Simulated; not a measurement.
# In_Si in SiC (P6_3mc): charge-transition levels and formation energies

Charge states of In_Si in SiC (P6_3mc), set against the band edges. Model: a cell of 108 host atoms with 1 Si taken out and 1 In put in.

Method: place-levels on r2SCAN runs: charge-transition levels and formation energies with image-charge correction and potential alignment at the atomic sites; PAW set soft_1.

The experiments to compare with:

For SiC, 6H (bulk crystal, literature), “Charge spill-out and work function of few-layer graphene on SiC(0001)” (2018, arxiv:1806.04908) quotes earlier work: band gap (indirect gap, experimental literature value) 3.03 eV [Literature value cited in passing in the theory part; temperature and measurement method …].

Report form: the programs' logs are mostly left out.

**1. The structure**

The cell holds 108 atoms: 53 Si, 54 C and 1 In. Cell: a = 9.236 Å, b = 9.236 Å, c = 15.108 Å, α = 90.0°, β = 90.0°, γ = 120.0°. It derives from SiC (space group P6_3mc). Nearest the centre at fractional (0.667, 0.667, 0.500): In101 at 0.00 Å, C71 at 1.89 Å, C107 at 1.89 Å, C59 at 1.89 Å, C104 at 1.89 Å, Si77 at 3.08 Å, Si53 at 3.08 Å, Si5 at 3.08 Å.

Screening for the image-charge correction: ε∞ = (7.09, 7.09, 7.35), ε0 = (10.43, 10.43, 10.95), computed on the host (DFPT, PBEsol, on the r2SCAN cell), and a cell off the functional's own equilibrium shifts the ionic part.

The cell's shortest repeat is 9.2 Å.

**2. What was run first**

Levels follow from differences of total energies between charge states, each relaxed by itself.

Each atom starts 0.05 Å or so off its site in a random direction: a symmetric start keeps its symmetry, and would miss off-centre moves and Jahn–Teller distortions. Forces are taken at one point at (¼, ¼, ¼). The cell holds 1 electron more than the neutral one, with a uniform background that keeps it neutral on the whole.

The sampling was tested on the host first: at the k-points planned (1x1x1 shifted 0.25 0.25 0.25) its energy lies -0.041 eV an atom from the dense-mesh value, a large miss, so this sampling is coarse for the host.

One state's input; the others differ in charge, spin, start and seed, and in occupations where the table says so.

qm1.relax/input.yaml

```yaml
crystal:
  lattice:
    - [3.07866498, 0.0, 0.0]
    - [-1.53933249, 2.66620208, 0.0]
    - [0.0, 0.0, 15.1078644]
  atoms:
    - { symbol: Si, position: [0.33333333, 0.66666667, 0.8329854] }
    - { symbol: Si, position: [0.66666667, 0.33333333, 0.3329854] }
    - { symbol: Si, position: [0.66666667, 0.33333333, 0.66650102] }
    - { symbol: Si, position: [0.33333333, 0.66666667, 0.16650102] }
    - { symbol: Si, position: [0.0, 0.0, 0.49972248] }
    - { symbol: Si, position: [0.0, 0.0, 0.99972248] }
    - { symbol: C, position: [0.0, 0.0, 0.87436694] }
    - { symbol: C, position: [0.0, 0.0, 0.37436694] }
    - { symbol: C, position: [0.33333333, 0.66666667, 0.70799668] }
    - { symbol: C, position: [0.66666667, 0.33333333, 0.20799668] }
    - { symbol: C, position: [0.66666667, 0.33333333, 0.54152848] }
    - { symbol: C, position: [0.33333333, 0.66666667, 0.04152848] }
  supercell: [3, 3, 1]
  defects: [{ substitution: { at: 100, symbol: In } }]
total_charge: -1
basis:
  ecutwfc: 500
  xc_grid: 2
hamiltonian:
  xc: r2scan
  pseudopotentials: { kind: paw, paw: { folder: soft_1 } }
kpoints:
  mp_grid: { grid: [1, 1, 1], shift: [0.25, 0.25, 0.25] }
scf:
  occupations: { method: fixed }
  max_iter: 100
output:
  forces: true
  charged_corrections:
    epsilon: [7.09, 7.09, 7.35]
    static_epsilon: [10.43, 10.43, 10.95]
relax:
  f_tol: 0.02
  max_steps: 80
  random_displacement: { amplitude: 0.05, seed: 401 }
checkpoint:
  write: "../qm1.relax.run"
  compress: false
  write_wavefunctions: true
  write_every: 100000
```

Launch:

```
dft run input.yaml --threads 4 --pin off --max-ram 15073MiB --backend cpu --events-out ev --progress --plain --runs-dir out
```

The relaxed structure is kept and the sampling changed to a 2×2×2 shifted mesh.

The run of this state that the levels use, under r2SCAN:

qm1.point/input.yaml

```yaml
crystal:
  checkpoint: "../qm1.relax.run"
  host: checkpoint
total_charge: -1
basis:
  ecutwfc: 500
  xc_grid: 2
hamiltonian:
  xc: r2scan
  pseudopotentials: { kind: paw, paw: { folder: soft_1 } }
kpoints:
  mp_grid: { grid: [2, 2, 2], shift: [0.5, 0.5, 0.5] }
scf:
  occupations: { method: fermi_dirac, width: 0.01 }
  max_iter: 100
output:
  forces: true
  eigenvalues: true
  charged_corrections:
    epsilon: [7.09, 7.09, 7.35]
    static_epsilon: [10.43, 10.43, 10.95]
    defect_position: [0.666667, 0.666667, 0.499722]
  eigenstates: { localisation: true }
  populations: true
  band_densities: [{ bands: [v1, v1] }, { bands: [c1, c1] }]
  write_density: true
  write_potential: true
  volumetric_format: npy
  elf: true
checkpoint:
  read: "../qm1.relax.run"
  write: "../qm1.point.run"
  compress: false
  write_wavefunctions: false
  write_every: 100000
```

Relaxations under r2SCAN at one point at (¼, ¼, ¼); times on 4 threads of Arm Neoverse V1, shared host:

```
charge  moment (μB)  occupations    outcome  steps  largest displacement against the far atoms (Å)     time
    −1            0        fixed  converged      5                                            0.24    3 min
     0            1        fixed  converged      6                                            0.27    9 min
    +1            0        fixed  converged      8                                            0.28  4.9 min
    +1            2        fixed  converged      7                                            0.26  9.5 min
```

Single points under r2SCAN at a 2×2×2 shifted mesh; times on 4 threads of Arm Neoverse V1, shared host:

```
charge  moment (μB)  occupations    outcome     time
    −1            0  fermi-dirac  converged  3.8 min
     0            1  fermi-dirac  converged   11 min
    +1            0  fermi-dirac  converged  4.9 min
    +1            2  fermi-dirac  converged   12 min
```

Distances (Å) from In101 to the nearest atoms after relaxation with r2SCAN:

```
charge  moment (μB)      1.      2.      3.      4.       5.       6.
    −1            0  C 2.10  C 2.11  C 2.11  C 2.12  Si 3.09  Si 3.09
     0            1  C 2.10  C 2.11  C 2.11  C 2.17  Si 3.07  Si 3.07
    +1            0  C 2.10  C 2.11  C 2.12  C 2.18  Si 3.07  Si 3.07
    +1            2  C 2.10  C 2.12  C 2.15  C 2.15  Si 3.08  Si 3.09
```

**3. Placing the levels, r2SCAN**

A charged cell interacts with its images and the background, and its potential has another zero than the host's. place-levels removes the first by a point-charge model, screened by the static dielectric constant since the ions have relaxed around the charge, and the second by comparing potentials at atoms far from the defect.

The host is a run of the defect-free crystal in the same cutoffs, grids and k-points, so that basis and sampling errors cancel in part in the differences. The host is run in a cell of 12 atoms on a matching mesh. Its band edges are searched through the zone by a band path, so the gap is smaller than, or equal to, that on the mesh. Chemical potentials are energies per atom of Si (diamond) and In (body-centred tetragonal), run with the same functional and cutoff.

levels.point.yaml

```yaml
host:
  run: host.point.run
states: [qm1.point.run, q0_M1.point.run, qp1.point.run, qp1_M2.point.run]
geometry_from:
  qm1.point.run: qm1.relax.run
  q0_M1.point.run: q0_M1.relax.run
  qp1.point.run: qp1.relax.run
  qp1_M2.point.run: qp1_M2.relax.run
  host.point.run: host.relax.run
chemical_potentials:
  Si:
    energy: -639.06578
    dataset: <sha256 of the dataset>
  In:
    energy: -5611.882005
    dataset: <sha256 of the dataset>
epsilon: [7.09, 7.09, 7.35]
static_epsilon: [10.43, 10.43, 10.95]
vertical:
  - { from: qm1.point.run, to: qm1.point_neutral.run }
  - { from: qp1.point.run, to: qp1.point_neutral.run }
  - { from: qp1_M2.point.run, to: qp1_M2.point_neutral.run }
```

Launch:

```
dft place-levels levels.point.yaml -- --threads 4 --pin off --max-ram 15073MiB
```

Elapsed: 0.72 s, on 4 threads of Arm Neoverse V1, shared host.

Levels between the charges placed, in eV above the valence top:

```
        gap (eV)  (+1/0)  (0/−1)
r2SCAN      2.37   -0.03    0.32
```

Corrections by state:

```
charge  moment (μB)  image terms and alignment (eV)  band filling (eV)                                  ε used  over the lowest of its charge, as the program ranks them, band filling apart (eV)
    +1          2.0                           0.241             -0.118  principal values (10.43, 10.43, 10.95)                                                                              0.000
     0          1.0                           0.000                  -                                       -                                                                              0.000
    −1          0.0                           0.021                  -  principal values (10.43, 10.43, 10.95)                                                                              0.000
    +1          0.0                           0.199                  -  principal values (10.43, 10.43, 10.95)                                                                              0.000
```

The charged structures listed were also run neutral, and place-levels reads from each pair, by the potential or the spins, how wide the charge is by which they differ; that can be the carrier of either run.

```
charge  rms radius (Å)  spread where it is widest against the cell (Å)  wide from (Å)  reading
    +1             3.9                                            3.23           2.62     wide
    −1             3.4                                            2.03           1.39     wide
```

The neutral runs of these pairs need not share the spin of the lowest neutral state, and very wide values only mean spread over the cell.

From the program's caveats on the states, each cut to its opening words:

- charge +1 (2 μB): it parts from the run at its places by a charge that spreads by about 3.2 Å along one vector (2.6 Å or more is wide), by its potential at epsilon [7.09, 7.09, [...]
- charge +1 (2 μB): a band-filling correction moves a carrier to the host's band edge, which changes its energy by -0.118 eV
- charge +1 (2 μB): the host's ions (past the first shell or, of a walk that freed a part, those that it held) aren't shown at rest: they stand up to 0.059 Å off their sites, 1.93 [...]
- charge +1 (2 μB): its moments are held at its close (magnetization.spin_locking), by a field of 0.016 eV a Bohr magneton, and its energy and levels are of the state that this [...]
- charge +1 (2 μB), 0 (1 μB): flagged: stability check not made
- charge −1: it parts from the run at its places by a charge that spreads by about 2 Å along one vector (1.4 Å or more is wide), by its potential at epsilon [7.09, 7.09, [...]
- charge +1: it parts from the run at its places by a charge that spreads by about 2.3 Å along one vector (1.4 Å or more is wide), by its potential at epsilon [7.09, 7.09, [...]
- charge +1: the host's ions (past the first shell or, of a walk that freed a part, those that it held) aren't shown at rest: they stand up to 0.069 Å off their sites, 1.88 [...]
- charge +1: its sublattices stand up to 0.0183 Å off the host's, which by the two runs' forces adds about +0.02 eV to its energy against the host's, and moves the band [...]

The host's formation energy from the elements is -0.356 eV per atom; it sets how far the chemical potentials can move.

Limit set by the element alone; other compounds of these elements are not counted. Chemical potentials from the elements' reference states: C 0.00 eV, Si -0.71 eV, In 0.00 eV. Formation energy by charge state (C-rich; gap 2.37 eV):

```
charge  at valence top (eV)  at conduction bottom (eV)  correction included (eV)
    +1                 3.99                       6.36                      0.12
     0                 3.96                       3.96                      0.00
    −1                 4.28                       1.91                      0.02
```

```tsv
Fermi level (eV)	lowest formation energy (eV)
0.00	3.96
0.22	3.96
0.43	3.85
0.65	3.64
0.86	3.42
1.08	3.21
1.29	2.99
1.51	2.77
1.72	2.56
1.94	2.34
2.15	2.13
2.37	1.91
```

Limit set by the element alone; other compounds of these elements are not counted. Chemical potentials from the elements' reference states: Si 0.00 eV, C -0.71 eV, In 0.00 eV. Formation energies (Si-rich), with the Fermi level at the valence top and at the conduction bottom (gap 2.37 eV):

```
charge  at valence top (eV)  at conduction bottom (eV)  correction included (eV)
    +1                 4.70                       7.07                      0.12
     0                 4.67                       4.67                      0.00
    −1                 4.99                       2.63                      0.02
```

```json
{"Fermi level (eV)": "0.00", "lowest formation energy (eV)": "4.67"}
{"Fermi level (eV)": "0.22", "lowest formation energy (eV)": "4.67"}
{"Fermi level (eV)": "0.43", "lowest formation energy (eV)": "4.56"}
{"Fermi level (eV)": "0.65", "lowest formation energy (eV)": "4.35"}
{"Fermi level (eV)": "0.86", "lowest formation energy (eV)": "4.13"}
{"Fermi level (eV)": "1.08", "lowest formation energy (eV)": "3.92"}
{"Fermi level (eV)": "1.29", "lowest formation energy (eV)": "3.70"}
{"Fermi level (eV)": "1.51", "lowest formation energy (eV)": "3.49"}
{"Fermi level (eV)": "1.72", "lowest formation energy (eV)": "3.27"}
{"Fermi level (eV)": "1.94", "lowest formation energy (eV)": "3.06"}
{"Fermi level (eV)": "2.15", "lowest formation energy (eV)": "2.84"}
{"Fermi level (eV)": "2.37", "lowest formation energy (eV)": "2.63"}
```

**4. The same at the relaxations' own k-points**

The relaxations' own energies give the levels at their sampling, for comparison.

levels.relax_mesh.yaml

```yaml
host:
  run: host.relax.run
states: [qm1.relax.run, q0_M1.relax.run, qp1.relax.run, qp1_M2.relax.run]
chemical_potentials:
  Si:
    energy: -639.06578
    dataset: <sha256 of the dataset>
  In:
    energy: -5611.882005
    dataset: <sha256 of the dataset>
```

Launch:

```
dft place-levels levels.relax_mesh.yaml -- --threads 4 --pin off --max-ram 15073MiB
```

Wall time 0.2 s (4 threads).

Levels between neighbouring charges, in eV above the valence top:

```
                        gap (eV)  (+1/0)  (0/−1)
one point at (¼, ¼, ¼)      2.38   -0.06    0.30
  a 2×2×2 shifted mesh      2.37   -0.03    0.32
```

Going from one point at (¼, ¼, ¼) to a 2×2×2 shifted mesh moves the levels that carry no band-filling term by up to 0.02 eV and formation energies against the elements by up to 0.11 eV; band-filling terms, which differ between samplings, are in these energies.

**5. Summary of results**

| Property | Result |
| --- | --- |
| gap of the host | 2.37 eV (r2SCAN) |
| level (plus 1/0) | 0.03 eV below the valence top (-0.15 eV above the valence top without the band-filling term) |
| level (0/minus 1) | 0.32 eV above the valence top |
| lowest of the charges placed, just above the valence top (0.02 eV) | 0 |
| lowest of the charges placed, just below the conduction bottom (0.02 eV) | −1 |
| lowest formation energy at mid-gap of the charges run, C-rich | 3.10 eV |
| lowest formation energy at mid-gap of the charges run, Si-rich | 3.81 eV |

In words: Of the charges placed (−1, 0 and +1), the lowest changes at 0.32 eV (0/−1) above the valence top, in a gap of 2.37 eV. Charges below −1 were not placed, so these runs say nothing of levels that involve them. States placed: +1 at 2 μB and 0 μB; 0 at 1 μB; −1 at 0 μB. Other spin states or structures, where not listed, weren't placed. The program finds carriers beyond a band edge of the host and adds a band-filling term at charge +1 (-0.12 eV); steps to such a charge show no bound level, and a defect level inside a band would be read the same way. In is taken at its element; compounds, which aren't counted here, bound the chemical potentials and would shift these formation energies. Going from one point at (¼, ¼, ¼) to a 2×2×2 shifted mesh moves the levels that carry no band-filling term by up to 0.02 eV and formation energies against the elements by up to 0.11 eV; band-filling terms, which differ between samplings, are in these energies. Keep in mind: r2SCAN makes the gap too small and tends to spread out bound carriers; spin–orbit coupling, which can matter with heavy atoms, is left out; force components of up to 0.64 eV/Å remain in a run at the final settings.

Computed beside measured:

| quantity | measured | r2SCAN |
| --- | --- | --- |
| band gap (least gap of the host) (eV) | 3.03 | 2.37 (-0.66 eV) |

Measured values from arxiv:1806.04908 (2018).

**Verdict.** The band gap is off by -0.66 eV: a clear miss. Local and semilocal functionals usually give gaps below the measured ones. Zero-point and thermal motion shift the measured gap.

[Logs are printed without paths, hosts, clocks, repeated set-up lines and the standing remarks that a program may print on its own settings, such as how far it seeks lower states.]

[Hosts, paths, dates, database ids (printed as entryN), source tags and the programs' standing remarks are cut or masked in the printed files.]

[Where a table of states has a column of steps, it counts the stored structures, which are thinned; the runs took as many ionic steps or more.]

[A defect's name tells the site on which it was built; relaxed atoms can leave that site.]

[For some hosts the program warned that the k-mesh of the response run may be too coarse for force constants and the static dielectric constant; such warnings are not shown here.]
